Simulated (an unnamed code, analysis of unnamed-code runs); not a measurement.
# Charge state −1 of vanadium_Ca in CaC2 (C2/m)

Aim: the structure, spin and electronic states of vanadium_Ca in CaC2 (C2/m) with charge −1. The model is a cell of 48 host atoms with 1 Ca taken out and 1 V put in.

Main program and level: unnamed code; plane-wave PAW DFT, PBEsol; relaxation and single points of a defect supercell at fixed charge in a uniform background.

## 1. Starting point

The cell holds 48 atoms: 15 Ca, 1 V and 32 C. Its edges and angles: a = 12.181 Å, b = 9.385 Å, c = 12.181 Å, α = 99.2°, β = 143.9°, γ = 95.2°. It derives from CaC2 (space group C2/m). Nearest the centre at fractional (0.627, 0.526, 0.400): V6 at 0.00 Å, C45 at 2.54 Å, C23 at 2.58 Å, C19 at 2.58 Å, C48 at 2.68 Å, C44 at 2.68 Å, C27 at 2.71 Å, C22 at 2.73 Å. The cell carries charge −1.

Known beforehand: the electronic dielectric constant, principal values (3.70, 4.21, 4.34), and the static one, principal values (8.41, 9.15, 10.14), from a response run on this crystal (DFPT, PBEsol) at that run's own cell.

The cell's shortest repeat is 7.6 Å.

Spin is on, and the cell's moment is fixed at 2 μB.

## 2. Relaxing the atoms, PBEsol

Each atom starts 0.08 Å or so off its site in a random direction: a symmetric start keeps its symmetry, and would miss off-centre moves and Jahn–Teller distortions. Forces are taken at the zone centre alone. The cell holds 1 electron more than the neutral one, with a uniform background that keeps it neutral on the whole. The moment is locked at 2 μB to get this spin state; other moments, where tried, are runs of their own.

Contents of qm1_M2.relax_smeared/input.yaml:

```yaml
crystal:
  lattice:
    - [-9.20572089, 3.77765578, 7.02506579]
    - [4.93589596, -3.77765578, 7.03119033]
    - [9.20572089, 3.77765578, -7.02506579]
  atoms:
    - { symbol: Ca, position: [0.12669103, 0.0263348, 0.39964377] }
    - { symbol: Ca, position: [0.12669103, 0.5263348, 0.89964377] }
    - { symbol: Ca, position: [0.37669103, 0.2763348, 0.89964377] }
    - { symbol: Ca, position: [0.37669103, 0.7763348, 0.39964377] }
    - { symbol: Ca, position: [0.62669103, 0.0263348, 0.89964377] }
    - { symbol: V, position: [0.62669103, 0.5263348, 0.39964377], spin: 2.0 }
    - { symbol: Ca, position: [0.87669103, 0.2763348, 0.39964377] }
    - { symbol: Ca, position: [0.87669103, 0.7763348, 0.89964377] }
    - { symbol: Ca, position: [0.12330897, 0.2236652, 0.10035623] }
    - { symbol: Ca, position: [0.12330897, 0.7236652, 0.60035623] }
    - { symbol: Ca, position: [0.37330897, 0.4736652, 0.60035623] }
    - { symbol: Ca, position: [0.37330897, 0.9736652, 0.10035623] }
    - { symbol: Ca, position: [0.62330897, 0.2236652, 0.60035623] }
    - { symbol: Ca, position: [0.62330897, 0.7236652, 0.10035623] }
    - { symbol: Ca, position: [0.87330897, 0.4736652, 0.10035623] }
    - { symbol: Ca, position: [0.87330897, 0.9736652, 0.60035623] }
    - { symbol: C, position: [0.03269189, 0.0728194, 0.54012751] }
    - { symbol: C, position: [0.03269189, 0.5728194, 0.04012751] }
    - { symbol: C, position: [0.28269189, 0.3228194, 0.04012751] }
    - { symbol: C, position: [0.28269189, 0.8228194, 0.54012751] }
    - { symbol: C, position: [0.53269189, 0.0728194, 0.04012751] }
    - { symbol: C, position: [0.53269189, 0.5728194, 0.54012751] }
    - { symbol: C, position: [0.78269189, 0.3228194, 0.54012751] }
    - { symbol: C, position: [0.78269189, 0.8228194, 0.04012751] }
    - { symbol: C, position: [0.21730811, 0.1771806, 0.95987249] }
    - { symbol: C, position: [0.21730811, 0.6771806, 0.45987249] }
    - { symbol: C, position: [0.46730811, 0.4271806, 0.45987249] }
    - { symbol: C, position: [0.46730811, 0.9271806, 0.95987249] }
    - { symbol: C, position: [0.71730811, 0.1771806, 0.45987249] }
    - { symbol: C, position: [0.71730811, 0.6771806, 0.95987249] }
    - { symbol: C, position: [0.96730811, 0.4271806, 0.95987249] }
    - { symbol: C, position: [0.96730811, 0.9271806, 0.45987249] }
    - { symbol: C, position: [0.02949136, 0.25492887, 0.22543751] }
    - { symbol: C, position: [0.02949136, 0.75492887, 0.72543751] }
    - { symbol: C, position: [0.27949136, 0.00492887, 0.22543751] }
    - { symbol: C, position: [0.27949136, 0.50492887, 0.72543751] }
    - { symbol: C, position: [0.52949136, 0.25492887, 0.72543751] }
    - { symbol: C, position: [0.52949136, 0.75492887, 0.22543751] }
    - { symbol: C, position: [0.77949136, 0.00492887, 0.72543751] }
    - { symbol: C, position: [0.77949136, 0.50492887, 0.22543751] }
    - { symbol: C, position: [0.22050864, 0.49507113, 0.77456249] }
    - { symbol: C, position: [0.22050864, 0.99507113, 0.27456249] }
    - { symbol: C, position: [0.47050864, 0.24507113, 0.77456249] }
    - { symbol: C, position: [0.47050864, 0.74507113, 0.27456249] }
    - { symbol: C, position: [0.72050864, 0.49507113, 0.27456249] }
    - { symbol: C, position: [0.72050864, 0.99507113, 0.77456249] }
    - { symbol: C, position: [0.97050864, 0.24507113, 0.27456249] }
    - { symbol: C, position: [0.97050864, 0.74507113, 0.77456249] }
  host:
    repeats: [1, 1, 1]
    atoms:
      - { symbol: Ca, position: [0.12669103, 0.0263348, 0.39964377] }
      - { symbol: Ca, position: [0.12669103, 0.5263348, 0.89964377] }
      # ... 46 more atoms of the perfect host
total_charge: -1
basis:
  ecutwfc: 280
  xc_grid: 2
hamiltonian:
  xc: pbesol
kpoints:
  mp_grid: { grid: [1, 1, 1] }
magnetization:
  spin_polarized: true
  initial_magnetization: 2
  spin_locking: { lock_magnetization: hard }
scf:
  occupations: { method: fermi_dirac, width: 0.01 }
  max_iter: 80
output:
  forces: true
  charged_corrections:
    epsilon: [[4.32, 0.0, -0.05], [0.0, 3.7, 0.0], [-0.05, 0.0, 4.23]]
    static_epsilon: [[8.89, 0.0, 0.78], [0.0, 9.15, 0.0], [0.78, 0.0, 9.66]]
    defect_position: [0.626691, 0.526335, 0.399644]
relax:
  f_tol: 0.01
  max_steps: 80
  random_displacement: { amplitude: 0.08, seed: 8 }
checkpoint:
  write: "../qm1_M2.relax_smeared.run"
  compress: false
  write_wavefunctions: true
  write_every: 100000
```

Command:

```sh
dft run input.yaml --threads 4 --pin off --max-ram 7536MiB --backend cpu --events-out ev --progress --plain --runs-dir out
```

Numbers of over 12 decimals in the logs are rounded to 6 here.

What it wrote:

```text
[... repeated set-up lines and file paths are left out, and long positions are rounded to six places ...]
Warning: basis.ecutwfc = 280 eV is below the records' recommended 420 eV, and the density's cutoff is lower with it unless basis.ecutrho_ratio is high enough to keep the records' density cutoff: compare with a run at a higher cutoff
Engine: dft, x86_64-unknown-linux-gnu
Pseudopotentials: kind: paw
Pseudopotential: Ca, paw, valence charge 10, recommended cutoff 420 eV (normal), Ca.paw
Pseudopotential: V, paw, valence charge 13, recommended cutoff 420 eV (normal), V.paw
Pseudopotential: C, paw, valence charge 4, recommended cutoff 420 eV (normal), C.paw
Functional definition: PBEsol
  exchange = pbesol_x
  correlation = pbesol_c
Crystal: 48 atoms, lattice volume = 751.014 Å³
Basis set: ecut = 280 eV, 8015 PW (Γ), exchange–correlation on 144×108×144 points (8 copies of the dense FFT grid, shifted against one another)
Bands: 195, of which v1, the nominal top of the filled ones, is band 146 counted from 1 (145 counted from 0)
Symmetry: 1 space group operations
k-points: 1
Non-local potential: Ca, projectors of the file, l = 0: 3, l = 1: 2, l = 2: 2
Non-local potential: V, projectors of the file, l = 0: 3, l = 1: 2, l = 2: 3, l = 3: 1
Non-local potential: C, projectors of the file, l = 0: 2, l = 1: 2, l = 2: 1
PAW form: soft (Blöchl's): semilocal exchange-correlation on the pseudo side does not see the compensation charge
PAW frozen core: Ca, regenerated for the run's functional, and the local potential with it (the file was generated under x = pbe(κ = 0.804, μ = 0.219515), c = pbe(β = 0.066725))
PAW frozen core: V, regenerated for the run's functional, and the local potential with it (the file was generated under x = pbe(κ = 0.804, μ = 0.219515), c = pbe(β = 0.066725))
PAW frozen core: C, regenerated for the run's functional, and the local potential with it (the file was generated under x = pbe(κ = 0.804, μ = 0.219515), c = pbe(β = 0.066725))
PAW one-centre angular grid: Ca, 110 points (default); XC on 64 Gauss nodes
PAW one-centre angular grid: V, 590 points (default); XC on 64 Gauss nodes
PAW one-centre angular grid: C, 110 points (default); XC on 64 Gauss nodes
Initial density: superposition of atomic densities (chi_scale 0.1, normalization cell, long waves kept (reshape's long-wave potential 0.23 eV rms))
Starting moments: Σ|m| = 2 μB on 1 of 48 sites
Initial wavefunctions: pseudopotential atomic-orbital guess
Functional: x = pbesol(κ = 0.804, μ = 0.123457), c = pbesol(β = 0.046)
SCF iter   1: F=—  HF=-37673.013874 eV  |F-HF|=—  |Δ(HF+E_count)|=         —  Δρ=4.28e-2 (↑4.28e-2 ↓4.15e-2)  dr2=5.98e1  dr2_m=1.28e-1  M=2.000 μB ∫|m|=2.984 μB  β_m=0.30  ethr=3.10e-3  ⟨swp⟩=5.0  Hψ=1448  notcnv=0  defer=69
preconditioner: auto → Kerker (q_TF=auto, 2.331 Å⁻¹)  [metal: Δε(μ)=0.015 eV  Ē_g=8.922 eV  σ=0.010 eV  W_gap=0.35  n_scr=168 (ndim 8)  ℏωp=17.2 eV  f_vac=0.000  D(μ)=43.97/eV (n_scr^D=440)]
spin=Collinear: Kerker preconditioning applied to the charge; magnetization (m = ρ↑ − ρ↓) channel mixes plain (no charge-response kernel on spin).
SCF iter   2: F=—  HF=-37665.654009 eV  |F-HF|=—  |Δ(HF+E_count)|=    7.36e0  Δρ=2.94e-2 (↑2.93e-2 ↓2.94e-2)  dr2=2.71e1  dr2_m=2.06e-1  M=2.000 μB ∫|m|=3.593 μB  β_m=0.58  ethr=3.10e-3  ⟨swp⟩=2.0  Hψ=731  notcnv=0  defer=77
SCF iter   3: F=—  HF=-37658.396761 eV  |F-HF|=—  |Δ(HF+E_count)|=    7.26e0  Δρ=6.45e-3 (↑6.45e-3 ↓6.26e-3)  dr2=2.03e0  dr2_m=2.30e-2  M=2.000 μB ∫|m|=4.046 μB  β_m=0.63  ethr=3.10e-3  ⟨swp⟩=2.0  Hψ=621  notcnv=0  defer=77
SCF iter   4: F=—  HF=-37658.110944 eV  |F-HF|=—  |Δ(HF+E_count)|=   2.86e-1  Δρ=3.28e-3 (↑3.28e-3 ↓2.75e-3)  dr2=2.84e-1  dr2_m=1.25e-2  M=2.000 μB ∫|m|=4.048 μB  β_m=0.80  ethr=6.94e-4  ⟨swp⟩=2.5  Hψ=569  notcnv=0  defer=85
SCF iter   5: F=—  HF=-37658.184857 eV  |F-HF|=—  |Δ(HF+E_count)|=         —  Δρ=1.05e-3 (↑1.03e-3 ↓1.05e-3)  dr2=3.81e-2  dr2_m=1.17e-3  M=2.000 μB ∫|m|=4.037 μB  β_m=0.80  ethr=9.73e-5  ⟨swp⟩=3.0  Hψ=703  notcnv=0  defer=85
Mixer restart at iter 5: flushing history
SCF iter   6: F=—  HF=-37658.187529 eV  |F-HF|=—  |Δ(HF+E_count)|=   2.67e-3  Δρ=6.04e-4 (↑6.04e-4 ↓5.88e-4)  dr2=1.79e-2  dr2_m=6.76e-5  M=2.000 μB ∫|m|=4.057 μB  β_m=0.79  ethr=1.31e-5  ⟨swp⟩=2.0  Hψ=691  notcnv=0  defer=85
SCF iter   7: F=—  HF=-37658.187887 eV  |F-HF|=—  |Δ(HF+E_count)|=   3.58e-4  Δρ=4.16e-4 (↑4.02e-4 ↓4.16e-4)  dr2=8.41e-3  dr2_m=2.45e-5  M=2.000 μB ∫|m|=4.072 μB  β_m=0.73  ethr=6.13e-6  ⟨swp⟩=2.0  Hψ=559  notcnv=0  defer=85
SCF iter   8: F=—  HF=-37658.187694 eV  |F-HF|=—  |Δ(HF+E_count)|=   1.93e-4  Δρ=8.90e-5 (↑8.90e-5 ↓8.45e-5)  dr2=3.67e-4  dr2_m=1.64e-6  M=2.000 μB ∫|m|=4.073 μB  β_m=0.80  ethr=2.88e-6  ⟨swp⟩=2.0  Hψ=546  notcnv=0  defer=85
SCF iter   9: F=—  HF=-37658.187797 eV  |F-HF|=—  |Δ(HF+E_count)|=   1.03e-4  Δρ=6.66e-5 (↑6.66e-5 ↓5.60e-5)  dr2=1.52e-4  dr2_m=1.42e-6  M=2.000 μB ∫|m|=4.074 μB  β_m=0.71  ethr=1.26e-7  ⟨swp⟩=2.0  Hψ=554  notcnv=0  defer=85
SCF iter  10: F=—  HF=-37658.187790 eV  |F-HF|=—  |Δ(HF+E_count)|=   6.47e-6  Δρ=1.38e-5 (↑1.20e-5 ↓1.38e-5)  dr2=5.67e-6  dr2_m=2.23e-7  M=2.000 μB ∫|m|=4.074 μB  β_m=0.74  ethr=5.22e-8  ⟨swp⟩=2.0  Hψ=650  notcnv=0  defer=85
SCF iter  11: F=—  HF=-37658.187793 eV  |F-HF|=—  |Δ(HF+E_count)|=   3.24e-6  Δρ=8.08e-6 (↑5.70e-6 ↓8.08e-6)  dr2=2.34e-6  dr2_m=7.04e-8  M=2.000 μB ∫|m|=4.073 μB  β_m=0.77  ethr=1.94e-9  ⟨swp⟩=2.0  Hψ=538  notcnv=0  defer=85
SCF iter  12: F=-37658.187793 eV  HF=-37658.187794 eV  |F-HF|=3.74e-7  |Δ(HF+E_count)|=   2.42e-7  Δρ=3.49e-6 (↑3.48e-6 ↓3.49e-6)  dr2=5.95e-7  dr2_m=4.12e-9  M=2.000 μB ∫|m|=4.074 μB  ethr=8.02e-10  ⟨swp⟩=2.0  Hψ=973  notcnv=0
SCF 1 converged in 12 iterations: F = -37658.187793 eV  dr2 = 5.95e-7
  greatest PAW one-centre occupation: 1.007 electrons in one spin orbital (limit 2), on the V atom at site 5 (counted from 0), in its partial waves of l = 1
relax step   1: F+E_penalty+E_count = -37658.18779324 eV  Δ(F+E_penalty+E_count) = +0.000e0 eV  max|allowed force component| = 8.806e0 eV/Å  Δτ_max = 0.0000 Å  (12 SCF iters, dr2 threshold 2.50e-6 eV, accepted)
[... the SCF cycles and remarks between the steps are left out from here to the last step ...]
relax step   2: F+E_penalty+E_count = -37662.68008945 eV  Δ(F+E_penalty+E_count) = -4.492e0 eV  max|allowed force component| = 1.390e0 eV/Å  Δτ_max = 0.1923 Å  (9 SCF iters, dr2 threshold 1.00e-4 eV, accepted)
relax step   3: F+E_penalty+E_count = -37663.55309126 eV  Δ(F+E_penalty+E_count) = -8.730e-1 eV  max|allowed force component| = 1.227e0 eV/Å  Δτ_max = 0.1949 Å  (10 SCF iters, dr2 threshold 1.00e-4 eV, accepted)
relax step   4: F+E_penalty+E_count = -37663.92490220 eV  Δ(F+E_penalty+E_count) = -3.718e-1 eV  max|allowed force component| = 9.984e-1 eV/Å  Δτ_max = 0.1950 Å  (9 SCF iters, dr2 threshold 9.42e-5 eV, accepted)
relax step   5: F+E_penalty+E_count = -37664.03132146 eV  Δ(F+E_penalty+E_count) = -1.064e-1 eV  max|allowed force component| = 7.379e-1 eV/Å  Δτ_max = 0.1792 Å  (9 SCF iters, dr2 threshold 1.00e-4 eV, accepted)
relax step   6: F+E_penalty+E_count = -37664.08217485 eV  Δ(F+E_penalty+E_count) = -5.085e-2 eV  max|allowed force component| = 5.788e-1 eV/Å  Δτ_max = 0.1198 Å  (9 SCF iters, dr2 threshold 1.00e-4 eV, accepted)
relax step   7: F+E_penalty+E_count = -37664.15318137 eV  Δ(F+E_penalty+E_count) = -7.101e-2 eV  max|allowed force component| = 4.456e-1 eV/Å  Δτ_max = 0.0990 Å  (9 SCF iters, dr2 threshold 1.00e-4 eV, accepted)
relax step   8: F+E_penalty+E_count = -37664.16787174 eV  Δ(F+E_penalty+E_count) = -1.469e-2 eV  max|allowed force component| = 2.008e-1 eV/Å  Δτ_max = 0.0976 Å  (7 SCF iters, dr2 threshold 1.00e-4 eV, accepted)
relax step   9: F+E_penalty+E_count = -37664.17465911 eV  Δ(F+E_penalty+E_count) = -6.787e-3 eV  max|allowed force component| = 7.302e-2 eV/Å  Δτ_max = 0.0499 Å  (8 SCF iters, dr2 threshold 8.18e-6 eV, accepted)
relax step  10: F+E_penalty+E_count = -37664.17725708 eV  Δ(F+E_penalty+E_count) = -2.598e-3 eV  max|allowed force component| = 2.832e-2 eV/Å  Δτ_max = 0.0335 Å  (7 SCF iters, dr2 threshold 7.05e-7 eV, accepted)
relax step  11: F+E_penalty+E_count = -37664.17788955 eV  Δ(F+E_penalty+E_count) = -6.325e-4 eV  max|allowed force component| = 1.249e-2 eV/Å  Δτ_max = 0.0117 Å  (7 SCF iters, dr2 threshold 1.06e-7 eV, accepted)
SCF iter   1: F=—  HF=-37664.177480 eV  |F-HF|=—  |Δ(HF+E_count)|=         —  Δρ=2.90e-4 (↑2.90e-4 ↓2.64e-4)  dr2=1.17e-3  dr2_m=9.10e-5  M=2.000 μB ∫|m|=2.502 μB  β_m=0.65  ethr=3.02e-6  ⟨swp⟩=6.0  Hψ=972  notcnv=0  defer=86
SCF iter   2: F=—  HF=-37664.178006 eV  |F-HF|=—  |Δ(HF+E_count)|=   5.26e-4  Δρ=1.01e-4 (↑1.01e-4 ↓9.38e-5)  dr2=1.19e-4  dr2_m=1.32e-5  M=2.000 μB ∫|m|=2.502 μB  β_m=0.58  ethr=4.02e-7  ⟨swp⟩=2.0  Hψ=586  notcnv=0  defer=86
SCF iter   3: F=—  HF=-37664.177997 eV  |F-HF|=—  |Δ(HF+E_count)|=   9.35e-6  Δρ=3.09e-5 (↑3.09e-5 ↓2.99e-5)  dr2=2.15e-5  dr2_m=9.90e-7  M=2.000 μB ∫|m|=2.502 μB  β_m=0.58  ethr=4.07e-8  ⟨swp⟩=2.0  Hψ=544  notcnv=0  defer=86
SCF iter   4: F=—  HF=-37664.177995 eV  |F-HF|=—  |Δ(HF+E_count)|=   1.46e-6  Δρ=9.64e-6 (↑9.64e-6 ↓9.55e-6)  dr2=1.99e-6  dr2_m=7.10e-8  M=2.000 μB ∫|m|=2.502 μB  β_m=0.71  ethr=7.35e-9  ⟨swp⟩=2.0  Hψ=540  notcnv=0  defer=86
SCF iter   5: F=—  HF=-37664.177996 eV  |F-HF|=—  |Δ(HF+E_count)|=   2.74e-7  Δρ=2.48e-6 (↑2.47e-6 ↓2.48e-6)  dr2=1.96e-7  dr2_m=1.54e-9  M=2.000 μB ∫|m|=2.502 μB  β_m=0.79  ethr=6.83e-10  ⟨swp⟩=2.0  Hψ=666  notcnv=0  defer=86
SCF iter   6: F=-37664.177996 eV  HF=-37664.177996 eV  |F-HF|=6.42e-8  |Δ(HF+E_count)|=   3.42e-8  Δρ=1.45e-6 (↑1.45e-6 ↓1.24e-6)  dr2=9.13e-8  dr2_m=6.78e-10  M=2.000 μB ∫|m|=2.502 μB  ethr=3.42e-11  ⟨swp⟩=2.0  Hψ=1214  notcnv=0
SCF 12 converged in 6 iterations: F = -37664.177996 eV  dr2 = 9.13e-8
relax step  12: F+E_penalty+E_count = -37664.17799553 eV  Δ(F+E_penalty+E_count) = -1.060e-4 eV  max|allowed force component| = 6.254e-3 eV/Å  Δτ_max = 0.0093 Å  (6 SCF iters, accepted)
NSCF: frozen V_eff on 1 k-points
the band table was solved once a step of the walk had ended and its energy, with any forces and stress, was formed, with the checks that follow a solve (1773 applications of the Hamiltonian). They found nothing against the state; [...]
SCF converged after 6 iterations
Stability checked in part: among states of this total moment the steps that led to this state did not find it unstable. No probe was made; neither looks for a lower state of another moment (fixed_total_moment; see scf.lower_state_search)
Magnetization: 2.0000 μB (147.0000 up, 145.0000 down)
Absolute magnetization: 2.5089 μB (∫|ρ↑−ρ↓|, with the PAW one-centre terms)
Spin contamination: 0.0536 ħ² per cell (⟨S²⟩ above its minimum at these occupations)
Per-site moments (μB) at R_I (Å): [(-0.000994254, 1.047391), (-0.000838354, 1.054626), (0.00717313, 1.057839), [... 45 left out ...]
Free energy (F): -37664.177996 eV
Harris-Foulkes:  -37664.177996 eV  (|F-HF|=6.42e-8)
Internal energy: -37664.177996 eV  (E = F + TS)
E sigma→0 (E₀):  -37664.177996 eV
Fermi energy:    6.854937 (↑ 6.882790, ↓ 6.854937) eV
--- Per-component energies (eV) ---
  E_band       = -2509.835715
  E_kinetic    = 7284.992887
  E_local      = -16293.989469  (includes V_loc(G=0)·N_el)
  E_nonlocal   = 1783.124299
  E_hartree    = 5335.790690
  E_xc         = -3677.620548
  E_vxc        = -4595.508046  (∫ρ·V_xc dr)
  E_paw        = -16665.480920  (= ΣΔE_a)
  E_vpaw       = -1360.030787  (= ΣTr[D̂ρ^β])
  E_aug_tail   = 0.002523  (compensation charges beyond the density's cutoff)
  E_ewald      = -15433.604268
  E_core_change = 2.606810  (= ΣΔE_core)
  E_smearing   = -0.000000  (= −TS)
  E_closure    = -0.000000  (closes the sum)
  E_deformation_potential = -14.360832  (in the stress; not in F)
  Σ components = -37664.177996   (vs F -37664.177996, Δ=0.00e0)
--- Forces (eV/Å), atoms counted from 1 ---
  atom   1  Ca     0.00088852     0.00013747     0.00126616
  atom   2  Ca     0.00177958     0.00015963    -0.00020550
  [... 3 atoms left out ...]
  atom   6  V      0.00625609     0.00060272     0.00166357
  [... 12 atoms left out ...]
  atom  19  C     -0.00084451    -0.00416692    -0.00166941
  [... 2 atoms left out ...]
  atom  22  C      0.00443064     0.00004434     0.00064064
  atom  23  C     -0.00061597     0.00432218    -0.00218878
  [... 3 atoms left out ...]
  atom  27  C     -0.00352941    -0.00004308    -0.00114661
  [... 6 atoms left out ...]
  atom  34  C     -0.00032195    -0.00146481     0.00300024
  [... 3 atoms left out ...]
  atom  38  C     -0.00094605     0.00116102     0.00271407
  [... 5 atoms left out ...]
  atom  44  C      0.00018971    -0.00114824    -0.00293066
  atom  45  C     -0.00204422     0.00003605     0.00230392
  [... 2 atoms left out ...]
  atom  48  C     -0.00071245     0.00084113    -0.00291908
  max |Σ_I F_I| component: 1.49e-4 eV/Å
--- Charged-cell corrections in eV (Makov–Payne, q = -1.000 e, ε = [[8.890, 0.000, 0.780], [0.000, 9.150, 0.000], [0.780, 0.000, 9.660]]) ---
  F (periodic)     = -37664.177996  (uncorrected; the corrections below are reported, never added to it)
  E_corr1          = +0.227940  (monopole, q²α_M/2ε̄L, of the cell on which ε is isotropic)
  F Makov-Payne    = -37663.950056  (F + E_corr1; no measured alignment; for a localised charge, not one spread in a band: unchecked)
  no potential alignment in this run, which stands beside a crystal: run the host's input off dft write-host-input, and read the two finished runs by dft place-levels (neither reads a slab, a wire or a sheet, whose cell leaves a vacuum)
--- Band table (eV) ---
  k-point 0 ↑: bands = ["-57.9202", "-34.1319", "-33.8299", "-33.8274", [... 187 left out ...] "11.3122", "11.3387", "11.3741", "11.4032"]
  k-point 0 ↓: bands = ["-56.5840", "-34.1340", "-33.8297", "-33.8268", [... 187 left out ...] "11.3525", "11.3591", "11.3995", "11.4157"]
--- Relaxed structure (12 steps of the walk, 12 accepted, 0 SCFs on fresh bases) ---
  F+E_penalty+E_count = -37664.17799553 eV   max|allowed force component| = 6.254e-3 eV/Å
  atoms:
    - { symbol: Ca, position: [0.128968, 0.024731, 0.396662] }
    - { symbol: Ca, position: [0.105806, 0.486069, 0.881128] }
    [... 3 atoms left out ...]
    - { symbol: V, position: [0.643077, 0.531601, 0.389395] }
    [... 12 atoms left out ...]
    - { symbol: C, position: [0.379164, 0.350211, 0.130856] }
    [... 2 atoms left out ...]
    - { symbol: C, position: [0.533636, 0.565933, 0.533193] }
    - { symbol: C, position: [0.720212, 0.350185, 0.471895] }
    [... 3 atoms left out ...]
    - { symbol: C, position: [0.466446, 0.419053, 0.453532] }
    [... 6 atoms left out ...]
    - { symbol: C, position: [0.003240, 0.767659, 0.706110] }
    [... 3 atoms left out ...]
    - { symbol: C, position: [0.562565, 0.767676, 0.265458] }
    [... 5 atoms left out ...]
    - { symbol: C, position: [0.449004, 0.702125, 0.246357] }
    - { symbol: C, position: [0.723617, 0.520165, 0.297478] }
    [... 2 atoms left out ...]
    - { symbol: C, position: [0.956660, 0.702179, 0.754038] }
```

Run time: 28 s. Hardware: 4 threads of Intel Xeon 6975P-C (Granite Rapids), shared host; peak memory 0.97 GiB.

(Continued in part 2 of 2.)

[Logs are printed without paths, hosts, clocks, repeated set-up lines and the standing remarks that a program may print on its own settings, such as how far it seeks lower states.]

[Hosts, paths, dates, database ids (printed as entryN), source tags and the programs' standing remarks are cut or masked in the printed files.]

[A defect's name tells the site on which it was built; relaxed atoms can leave that site.]

[For some hosts the program warned that the k-mesh of the response run may be too coarse for force constants and the static dielectric constant; such warnings are not shown here.]
